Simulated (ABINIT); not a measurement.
# Beyond one shot: Ca2Sn (Fm-3m), part 2 of 3

How far does self-consistency move the gap of Ca2Sn (Fm-3m)?

ABINIT 10.8.3; PBEsol and many-body steps on it, plane waves. Known limits of the many-body steps: not at the basis limit; exchange with frozen shells missing; mesh may overstate the screening; no spin-orbit coupling; coarse k mesh.

So far. Step 5 (evGW0, cycle 1): Against G0W0 in ABINIT (2×2×2 mesh, 88 bands, screening to 106.1 eV, Godby-Needs plasmon pole), the gap moves by +0.144 eV. This first cycle still uses the starting levels; it takes the full correction, at all points of the mesh, and its linearised value is 1.145 eV. Step 6 (evGW0, cycle 2): Against the cycle before, the gap moves by −0.061 eV.

## 7. evGW0, cycle 3

Level of this step: evGW0 on PBEsol, plane waves, norm-conserving pseudopotentials (ABINIT).

Input file run.abi:

```
acell 3*1.0 Angstrom
rprim 
  0.000000000000 3.780530860000 3.780530860000
  3.780530860000 0.000000000000 3.780530860000
  3.780530860000 3.780530860000 0.000000000000
ntypat 2
znucl 20 50
natom 3
typat 1 1 2
xred 
  0.750000000000 0.750000000000 0.750000000000
  0.250000000000 0.250000000000 0.250000000000
  0.000000000000 0.000000000000 0.000000000000
pp_dirpath "pseudos"
pseudos "Ca.upf, Sn.upf"
ecut 32
ngkpt 2 2 2
nshiftk 1
shiftk 0 0 0
kptopt 1
chksymbreak 0
istwfk *1
occopt 1
irdwfk 1
optdriver 4
nband 88
gwcalctyp 10
ecutsigx 32
symsigma 1
nkptgw 3
kptgw 
  0.0000000000 0.0000000000 0.0000000000
  0.5000000000 0.0000000000 0.0000000000
  0.5000000000 0.5000000000 0.0000000000
bdgw 
  14 26
  14 26
  14 26
ecuteps 3.9
irdscr 1
ppmodel 1
irdqps 1
indata_prefix "in"
outdata_prefix "out"
tmpdata_prefix "tmp"
```

On the command line:

```
> OMP_NUM_THREADS=1 mpirun -n 4 abinit run.abi > log
```

The log of the run:

```text
.Version 10.8.3 of ABINIT. v10.8.2 released Aug 2026.

 Symmetries : space group Fm -3 m (#225); Bravais cF (face-center cubic)
[... echo of the input left out ...]
== DATASET  1 ==================================================================
-   mpi_nproc: 4, omp_nthreads: 1 (-1 if OMP is not activated)

--- !DatasetInfo
iteration_state: {dtset: 1, }
dimensions: {natom: 3, nkpt: 3, mband: 88, nsppol: 1, nspinor: 1, nspden: 1, mpw: 6346, }
cutoff_energies: {ecut:  32.0, pawecutdg:  -1.0, }
[...]
Convergence of QP corrections
 >>>>> For spin  1 <<<<<
.  kptgw no:  1; Maximum DeltaE = (   0.000   0.000) for band index:  1
.  kptgw no:  2; Maximum DeltaE = (   0.009  -0.029) for band index: 13
.  kptgw no:  3; Maximum DeltaE = (   0.031  -0.007) for band index: 12

== END DATASET(S) ==============================================================
================================================================================

 -outvars: echo values of variables after computation  --------
           etotal      0.0000000000E+00
            nband          88
             nkpt           3
          spgroup         225
 [... the other variables as echoed above ...]

 Calculation completed.
```

Elapsed: 15 s, on 4 MPI ranks of Arm Neoverse V2, shared host; peak memory 1.2 GiB; 60 s of CPU time.

This step gave:

- quasiparticle gap on the points computed: 1.235 eV
- gap of the density functional on the mesh: 0.6313 eV
- k of the valence top: 0.5, 0, 0
- k of the conduction bottom: 0.5, 0.5, 0
- least direct quasiparticle gap on the computed points: 1.549 eV

Against the cycle before, the gap moves by +0.007 eV.

## 8. Screening, 2×2×2 mesh, 88 bands, screening to 106.1 eV

This step: RPA screening on PBEsol, plane waves, norm-conserving pseudopotentials.

run.abi, as its differences from that of step 7:

```diff
@@ -24,20 +24,13 @@
 irdwfk 1
-optdriver 4
+optdriver 3
 nband 88
+ecuteps 3.9
+inclvkb 2
+awtr 1
+symchi 1
 gwcalctyp 10
-ecutsigx 32
-symsigma 1
-nkptgw 3
-kptgw 
-  0.0000000000 0.0000000000 0.0000000000
-  0.5000000000 0.0000000000 0.0000000000
-  0.5000000000 0.5000000000 0.0000000000
-bdgw 
-  14 26
-  14 26
-  14 26
-ecuteps 3.9
-irdscr 1
-ppmodel 1
-irdqps 1
+mbpt_sciss 0.667 eV
+nqptdm 1
+qptdm 
+  0 0 0
 indata_prefix "in"
```

The log of the run:

```text
.Version 10.8.3 of ABINIT. v10.8.2 released Aug 2026.

 Symmetries : space group Fm -3 m (#225); Bravais cF (face-center cubic)
[... echo of the input left out ...]
== DATASET  1 ==================================================================
-   mpi_nproc: 4, omp_nthreads: 1 (-1 if OMP is not activated)

--- !DatasetInfo
iteration_state: {dtset: 1, }
dimensions: {natom: 3, nkpt: 3, mband: 88, nsppol: 1, nspinor: 1, nspden: 1, mpw: 6346, }
cutoff_energies: {ecut:  32.0, pawecutdg:  -1.0, }
electrons: {nelect:   3.40000000E+01, charge:   0.00000000E+00, occopt:   1.00000000E+00, tsmear:   1.00000000E-02, }

 SCREENING: Calculation of the susceptibility and dielectric matrices

 Based on a program developped by R.W. Godby, V. Olevano, G. Onida, and L. Reining.
 Incorporated in ABINIT by V. Olevano, G.-M. Rignanese, and M. Torrent.
.Using double precision arithmetic ; gwpc =  8

[... cell and pseudopotentials left out ...]
--------------------------------------------------------------------------------

 ==== K-mesh for the wavefunctions ====
 Number of points in the irreducible wedge :     3
[... list of points left out ...]
 Together with 48 symmetry operations and time-reversal symmetry
 yields     8 points in the full Brillouin Zone.

 ==== Q-mesh for the screening function ====
 Number of points in the irreducible wedge :     3
[... list of points left out ...]
 Together with 48 symmetry operations and time-reversal symmetry
 yields     8 points in the full Brillouin Zone.

 setmesh: FFT mesh size selected  =    36x   36x   36
          total number of points  =        46656

 vcoul_init : cutoff-mode = AUXILIARY_FUNCTION
 q-points for optical limit:   1
     1)      0.000010    0.000020    0.000030

 Dielectric matrix will be calculated only for some
 selected q points provided by the user through the input variables
 nqptdm and qptdm

- screening: taking advantage of time-reversal symmetry
- Maximum band index for partially occupied states nbvw = 17
- Remaining bands to be divided among processors   nbcw = 71
- Number of bands treated by each node ~17

 rdqps: reading QP wavefunctions of the previous step
        looking for file in_QPS
 file not found, 1st iteration initialized with KS eigenelements

 screening : performing a first self-consistency
 update of the energies in W by a scissor operator
 applying a scissor operator of [eV] :   0.667

 Number of electrons calculated from density =   34.0000; Expected =   34.0000
 average of density, n =  0.046622
 r_s =    1.7236
 omega_plasma =   20.8282 [eV]

 calculating chi0 at frequencies [eV] :
  1    0.000000E+00    0.000000E+00
  2    0.000000E+00    2.082824E+01

--------------------------------------------------------------------------------
  q-point number  1        q = ( 0.000000, 0.000000, 0.000000) [r.l.u.]
--------------------------------------------------------------------------------
[... chi0 elements left out ...]
 For q-point:  0.000010 0.000020 0.000030
  dielectric constant =  31.2098
  dielectric constant without local fields =  37.7145

  Average fulfillment of the sum rule on Im[epsilon] for q-point    1 :     54.82  [%]
[... wings left out ...]
== END DATASET(S) ==============================================================
================================================================================

 -outvars: echo values of variables after computation  --------
           etotal      0.0000000000E+00
            nband          88
             nkpt           3
          spgroup         225
 [... the other variables as echoed above ...]

 Calculation completed.
```

Wall time 5.3 s (4 MPI ranks); peak memory 0.57 GiB; 21 s of CPU time.

Numbers from this step:

* ε∞ with local fields, on this mesh, along the program's q direction: 31.21
* the same without local fields: 37.71
* plasma frequency: 20.83 eV
* plane waves in the screening matrix: 283

This screening uses the functional's bands under a rigid shift, the mean opening of the cycle before.

## 9. Screening, 2×2×2 mesh, 88 bands, screening to 106.1 eV

This step: RPA screening on PBEsol from quasiparticle energies, plane waves, norm-conserving pseudopotentials.

run.abi, as its differences from that of step 8:

```diff
@@ -30,7 +30,8 @@
 symchi 1
+irdqps 1
 gwcalctyp 10
-mbpt_sciss 0.667 eV
-nqptdm 1
+nqptdm 2
 qptdm 
-  0 0 0
+  0.5000000000 0.0000000000 0.0000000000
+  0.5000000000 0.5000000000 0.0000000000
 indata_prefix "in"
```

Input file mrgscr.stdin:

```
2
merged
q0_SCR
out_SCR
1
```

On the command line:

```
> OMP_NUM_THREADS=1 mpirun -n 4 abinit run.abi > log; mrgscr < mrgscr.stdin
```

The log of the run:

```text
.Version 10.8.3 of ABINIT. v10.8.2 released Aug 2026.

 Symmetries : space group Fm -3 m (#225); Bravais cF (face-center cubic)
[... echo of the input left out ...]
== DATASET  1 ==================================================================
-   mpi_nproc: 4, omp_nthreads: 1 (-1 if OMP is not activated)

--- !DatasetInfo
iteration_state: {dtset: 1, }
dimensions: {natom: 3, nkpt: 3, mband: 88, nsppol: 1, nspinor: 1, nspden: 1, mpw: 6346, }
cutoff_energies: {ecut:  32.0, pawecutdg:  -1.0, }
[...]
q-point number  2        q = ( 0.500000, 0.500000, 0.000000) [r.l.u.]
--------------------------------------------------------------------------------
[... chi0 elements left out ...]
  Average fulfillment of the sum rule on Im[epsilon] for q-point    3 :     61.32  [%]

== END DATASET(S) ==============================================================
================================================================================

 -outvars: echo values of variables after computation  --------
           etotal      0.0000000000E+00
            nband          88
             nkpt           3
          spgroup         225
 [... the other variables as echoed above ...]

 Calculation completed.
```

The job ended after 4 s (4 MPI ranks; peak memory 0.7 GiB; 16 s of CPU time).

Numbers from this step:

- plasma frequency: 20.83 eV
- plane waves in the screening matrix: 283

This screening reads the quasiparticle levels of the cycle before.

## 10. evGW, cycle 1

This step: evGW on PBEsol, plane waves, norm-conserving pseudopotentials.

run.abi, as its differences from that of step 9:

```diff
@@ -24,14 +24,20 @@
 irdwfk 1
-optdriver 3
+optdriver 4
 nband 88
-ecuteps 3.9
-inclvkb 2
-awtr 1
-symchi 1
-irdqps 1
 gwcalctyp 10
-nqptdm 2
-qptdm 
+ecutsigx 32
+symsigma 1
+nkptgw 3
+kptgw 
+  0.0000000000 0.0000000000 0.0000000000
   0.5000000000 0.0000000000 0.0000000000
   0.5000000000 0.5000000000 0.0000000000
+bdgw 
+  14 26
+  14 26
+  14 26
+ecuteps 3.9
+irdscr 1
+ppmodel 1
+irdqps 1
 indata_prefix "in"
```

On the command line:

```
> OMP_NUM_THREADS=1 mpirun -n 4 abinit run.abi > log
```

The log of the run:

```text
.Version 10.8.3 of ABINIT. v10.8.2 released Aug 2026.

 Symmetries : space group Fm -3 m (#225); Bravais cF (face-center cubic)
[... echo of the input left out ...]
== DATASET  1 ==================================================================
-   mpi_nproc: 4, omp_nthreads: 1 (-1 if OMP is not activated)

--- !DatasetInfo
iteration_state: {dtset: 1, }
dimensions: {natom: 3, nkpt: 3, mband: 88, nsppol: 1, nspinor: 1, nspden: 1, mpw: 6346, }
cutoff_energies: {ecut:  32.0, pawecutdg:  -1.0, }
[...]
Convergence of QP corrections
 >>>>> For spin  1 <<<<<
.  kptgw no:  1; Maximum DeltaE = (   0.000   0.000) for band index: 11
.  kptgw no:  2; Maximum DeltaE = (  -0.167  -0.005) for band index:  1
.  kptgw no:  3; Maximum DeltaE = (  -0.282   0.000) for band index:  1

== END DATASET(S) ==============================================================
================================================================================

 -outvars: echo values of variables after computation  --------
           etotal      0.0000000000E+00
            nband          88
             nkpt           3
          spgroup         225
 [... the other variables as echoed above ...]

 Calculation completed.
```

Wall time 15 s (4 MPI ranks); peak memory 1.2 GiB.

This step gave:

```
quasiparticle gap on the points computed              : 1.334 eV
gap of the density functional on the mesh             : 0.6313 eV
k of the valence top                                  : 0.5, 0, 0
k of the conduction bottom                            : 0.5, 0.5, 0
least direct quasiparticle gap on the computed points : 1.654 eV
```

Against G0W0 in ABINIT (2×2×2 mesh, 88 bands, screening to 106.1 eV, Godby-Needs plasmon pole), the gap moves by +0.189 eV.

## 11. Screening, 2×2×2 mesh, 88 bands, screening to 106.1 eV

This step: RPA screening on PBEsol, plane waves, norm-conserving pseudopotentials.

run.abi, as its differences from that of step 10:

```diff
@@ -24,20 +24,13 @@
 irdwfk 1
-optdriver 4
+optdriver 3
 nband 88
+ecuteps 3.9
+inclvkb 2
+awtr 1
+symchi 1
 gwcalctyp 10
-ecutsigx 32
-symsigma 1
-nkptgw 3
-kptgw 
-  0.0000000000 0.0000000000 0.0000000000
-  0.5000000000 0.0000000000 0.0000000000
-  0.5000000000 0.5000000000 0.0000000000
-bdgw 
-  14 26
-  14 26
-  14 26
-ecuteps 3.9
-irdscr 1
-ppmodel 1
-irdqps 1
+mbpt_sciss 0.776 eV
+nqptdm 1
+qptdm 
+  0 0 0
 indata_prefix "in"
```

The log of the run:

```text
.Version 10.8.3 of ABINIT. v10.8.2 released Aug 2026.

 Symmetries : space group Fm -3 m (#225); Bravais cF (face-center cubic)
[... echo of the input left out ...]
== DATASET  1 ==================================================================
-   mpi_nproc: 4, omp_nthreads: 1 (-1 if OMP is not activated)

--- !DatasetInfo
iteration_state: {dtset: 1, }
dimensions: {natom: 3, nkpt: 3, mband: 88, nsppol: 1, nspinor: 1, nspden: 1, mpw: 6346, }
cutoff_energies: {ecut:  32.0, pawecutdg:  -1.0, }
[...]
[... chi0 elements left out ...]
 For q-point:  0.000010 0.000020 0.000030
  dielectric constant =  29.7359
  dielectric constant without local fields =  35.7108

  Average fulfillment of the sum rule on Im[epsilon] for q-point    1 :     55.05  [%]
[... wings left out ...]
== END DATASET(S) ==============================================================
================================================================================

 -outvars: echo values of variables after computation  --------
           etotal      0.0000000000E+00
            nband          88
             nkpt           3
          spgroup         225
 [... the other variables as echoed above ...]

 Calculation completed.
```

Elapsed: 5.2 s, on 4 MPI ranks; peak memory 0.58 GiB; 20 s of CPU time.

Numbers from this step:

* ε∞ with local fields, on this mesh, along the program's q direction: 29.74
* the same without local fields: 35.71
* plasma frequency: 20.83 eV
* plane waves in the screening matrix: 283

This screening uses the functional's bands under a rigid shift, the mean opening of the cycle before.

## 12. Screening, 2×2×2 mesh, 88 bands, screening to 106.1 eV

This step: RPA screening on PBEsol from quasiparticle energies, plane waves, norm-conserving pseudopotentials.

run.abi, as its differences from that of step 11:

```diff
@@ -30,7 +30,8 @@
 symchi 1
+irdqps 1
 gwcalctyp 10
-mbpt_sciss 0.776 eV
-nqptdm 1
+nqptdm 2
 qptdm 
-  0 0 0
+  0.5000000000 0.0000000000 0.0000000000
+  0.5000000000 0.5000000000 0.0000000000
 indata_prefix "in"
```

mrgscr.stdin is that of step 9.

On the command line:

```
> OMP_NUM_THREADS=1 mpirun -n 4 abinit run.abi > log; mrgscr < mrgscr.stdin
```

The log of the run:

```text
.Version 10.8.3 of ABINIT. v10.8.2 released Aug 2026.

 Symmetries : space group Fm -3 m (#225); Bravais cF (face-center cubic)
[... echo of the input left out ...]
== DATASET  1 ==================================================================
-   mpi_nproc: 4, omp_nthreads: 1 (-1 if OMP is not activated)

--- !DatasetInfo
iteration_state: {dtset: 1, }
dimensions: {natom: 3, nkpt: 3, mband: 88, nsppol: 1, nspinor: 1, nspden: 1, mpw: 6346, }
cutoff_energies: {ecut:  32.0, pawecutdg:  -1.0, }
[...]
q-point number  2        q = ( 0.500000, 0.500000, 0.000000) [r.l.u.]
--------------------------------------------------------------------------------
[... chi0 elements left out ...]
  Average fulfillment of the sum rule on Im[epsilon] for q-point    3 :     61.68  [%]

== END DATASET(S) ==============================================================
================================================================================

 -outvars: echo values of variables after computation  --------
           etotal      0.0000000000E+00
            nband          88
             nkpt           3
          spgroup         225
 [... the other variables as echoed above ...]

 Calculation completed.
```

The job ended after 4 s (4 MPI ranks; peak memory 0.69 GiB; 15 s of CPU time).

This step gave:

| Property | Result |
| --- | --- |
| plasma frequency | 20.83 eV |
| plane waves in the screening matrix | 283 |

This screening reads the quasiparticle levels of the cycle before.

## 13. evGW, cycle 2

This step: evGW on PBEsol, plane waves, norm-conserving pseudopotentials.

run.abi, as its differences from that of step 12:

```diff
@@ -24,14 +24,20 @@
 irdwfk 1
-optdriver 3
+optdriver 4
 nband 88
-ecuteps 3.9
-inclvkb 2
-awtr 1
-symchi 1
-irdqps 1
 gwcalctyp 10
-nqptdm 2
-qptdm 
+ecutsigx 32
+symsigma 1
+nkptgw 3
+kptgw 
+  0.0000000000 0.0000000000 0.0000000000
   0.5000000000 0.0000000000 0.0000000000
   0.5000000000 0.5000000000 0.0000000000
+bdgw 
+  14 26
+  14 26
+  14 26
+ecuteps 3.9
+irdscr 1
+ppmodel 1
+irdqps 1
 indata_prefix "in"
```

On the command line:

```
> OMP_NUM_THREADS=1 mpirun -n 4 abinit run.abi > log
```

The log of the run:

```text
.Version 10.8.3 of ABINIT. v10.8.2 released Aug 2026.

 Symmetries : space group Fm -3 m (#225); Bravais cF (face-center cubic)
[... echo of the input left out ...]
== DATASET  1 ==================================================================
-   mpi_nproc: 4, omp_nthreads: 1 (-1 if OMP is not activated)

--- !DatasetInfo
iteration_state: {dtset: 1, }
dimensions: {natom: 3, nkpt: 3, mband: 88, nsppol: 1, nspinor: 1, nspden: 1, mpw: 6346, }
cutoff_energies: {ecut:  32.0, pawecutdg:  -1.0, }
[...]
Convergence of QP corrections
 >>>>> For spin  1 <<<<<
.  kptgw no:  1; Maximum DeltaE = (   0.000   0.000) for band index: 11
.  kptgw no:  2; Maximum DeltaE = (   0.004  -0.005) for band index:  1
.  kptgw no:  3; Maximum DeltaE = (   0.026   0.000) for band index:  1

== END DATASET(S) ==============================================================
================================================================================

 -outvars: echo values of variables after computation  --------
           etotal      0.0000000000E+00
            nband          88
             nkpt           3
          spgroup         225
 [... the other variables as echoed above ...]

 Calculation completed.
```

The job ended after 15 s (4 MPI ranks; peak memory 1.2 GiB; 60 s of CPU time).

This step gave:

| Item | Value |
| --- | --- |
| quasiparticle gap on the points computed | 1.347 eV |
| gap of the density functional on the mesh | 0.6313 eV |
| k of the valence top | 0.5, 0, 0 |
| k of the conduction bottom | 0.5, 0.5, 0 |
| least direct quasiparticle gap on the computed points | 1.669 eV |

Against the cycle before, the gap moves by +0.013 eV.

## 14. Screening, 2×2×2 mesh, 88 bands, screening to 106.1 eV

This step: RPA screening on PBEsol, plane waves, norm-conserving pseudopotentials.

run.abi, as its differences from that of step 13:

```diff
@@ -24,20 +24,13 @@
 irdwfk 1
-optdriver 4
+optdriver 3
 nband 88
+ecuteps 3.9
+inclvkb 2
+awtr 1
+symchi 1
 gwcalctyp 10
-ecutsigx 32
-symsigma 1
-nkptgw 3
-kptgw 
-  0.0000000000 0.0000000000 0.0000000000
-  0.5000000000 0.0000000000 0.0000000000
-  0.5000000000 0.5000000000 0.0000000000
-bdgw 
-  14 26
-  14 26
-  14 26
-ecuteps 3.9
-irdscr 1
-ppmodel 1
-irdqps 1
+mbpt_sciss 0.785 eV
+nqptdm 1
+qptdm 
+  0 0 0
 indata_prefix "in"
```

The log of the run:

```text
.Version 10.8.3 of ABINIT. v10.8.2 released Aug 2026.

 Symmetries : space group Fm -3 m (#225); Bravais cF (face-center cubic)
[... echo of the input left out ...]
== DATASET  1 ==================================================================
-   mpi_nproc: 4, omp_nthreads: 1 (-1 if OMP is not activated)

--- !DatasetInfo
iteration_state: {dtset: 1, }
dimensions: {natom: 3, nkpt: 3, mband: 88, nsppol: 1, nspinor: 1, nspden: 1, mpw: 6346, }
cutoff_energies: {ecut:  32.0, pawecutdg:  -1.0, }
[...]
[... chi0 elements left out ...]
 For q-point:  0.000010 0.000020 0.000030
  dielectric constant =  29.6216
  dielectric constant without local fields =  35.5563

  Average fulfillment of the sum rule on Im[epsilon] for q-point    1 :     55.07  [%]
[... wings left out ...]
== END DATASET(S) ==============================================================
================================================================================

 -outvars: echo values of variables after computation  --------
           etotal      0.0000000000E+00
            nband          88
             nkpt           3
          spgroup         225
 [... the other variables as echoed above ...]

 Calculation completed.
```

It took 5.2 s on 4 MPI ranks; peak memory 0.58 GiB.

This step gave:

* ε∞ with local fields, on this mesh, along the program's q direction: 29.62
* the same without local fields: 35.56
* plasma frequency: 20.83 eV
* plane waves in the screening matrix: 283

This screening uses the functional's bands under a rigid shift, the mean opening of the cycle before.

(Continued in part 3 of 3.)

[Paths, hosts, dates, memory and timing lines, banners, echoed tables and standing remarks are left out of the program output.]

[Logs are printed without paths, hosts, clocks, repeated set-up lines and the standing remarks that a program may print on its own settings, such as how far it seeks lower states.]

[Runs of the session that timed out or met a known fault of the program may be left out.]

[Hosts, paths, dates, database ids (printed as entryN), source tags and the programs' standing remarks are cut or masked in the printed files.]

[G0W0 gaps are taken among the corrected bands and points alone; a level outside them can change the order at an edge.]

[Where the unnamed code stands beside ABINIT at settings called matched, ABINIT's density can come from a denser mesh and the files from another edition; pairs whose starting gaps differed by over 0.03 eV were left out, so agreement reads better than it is.]
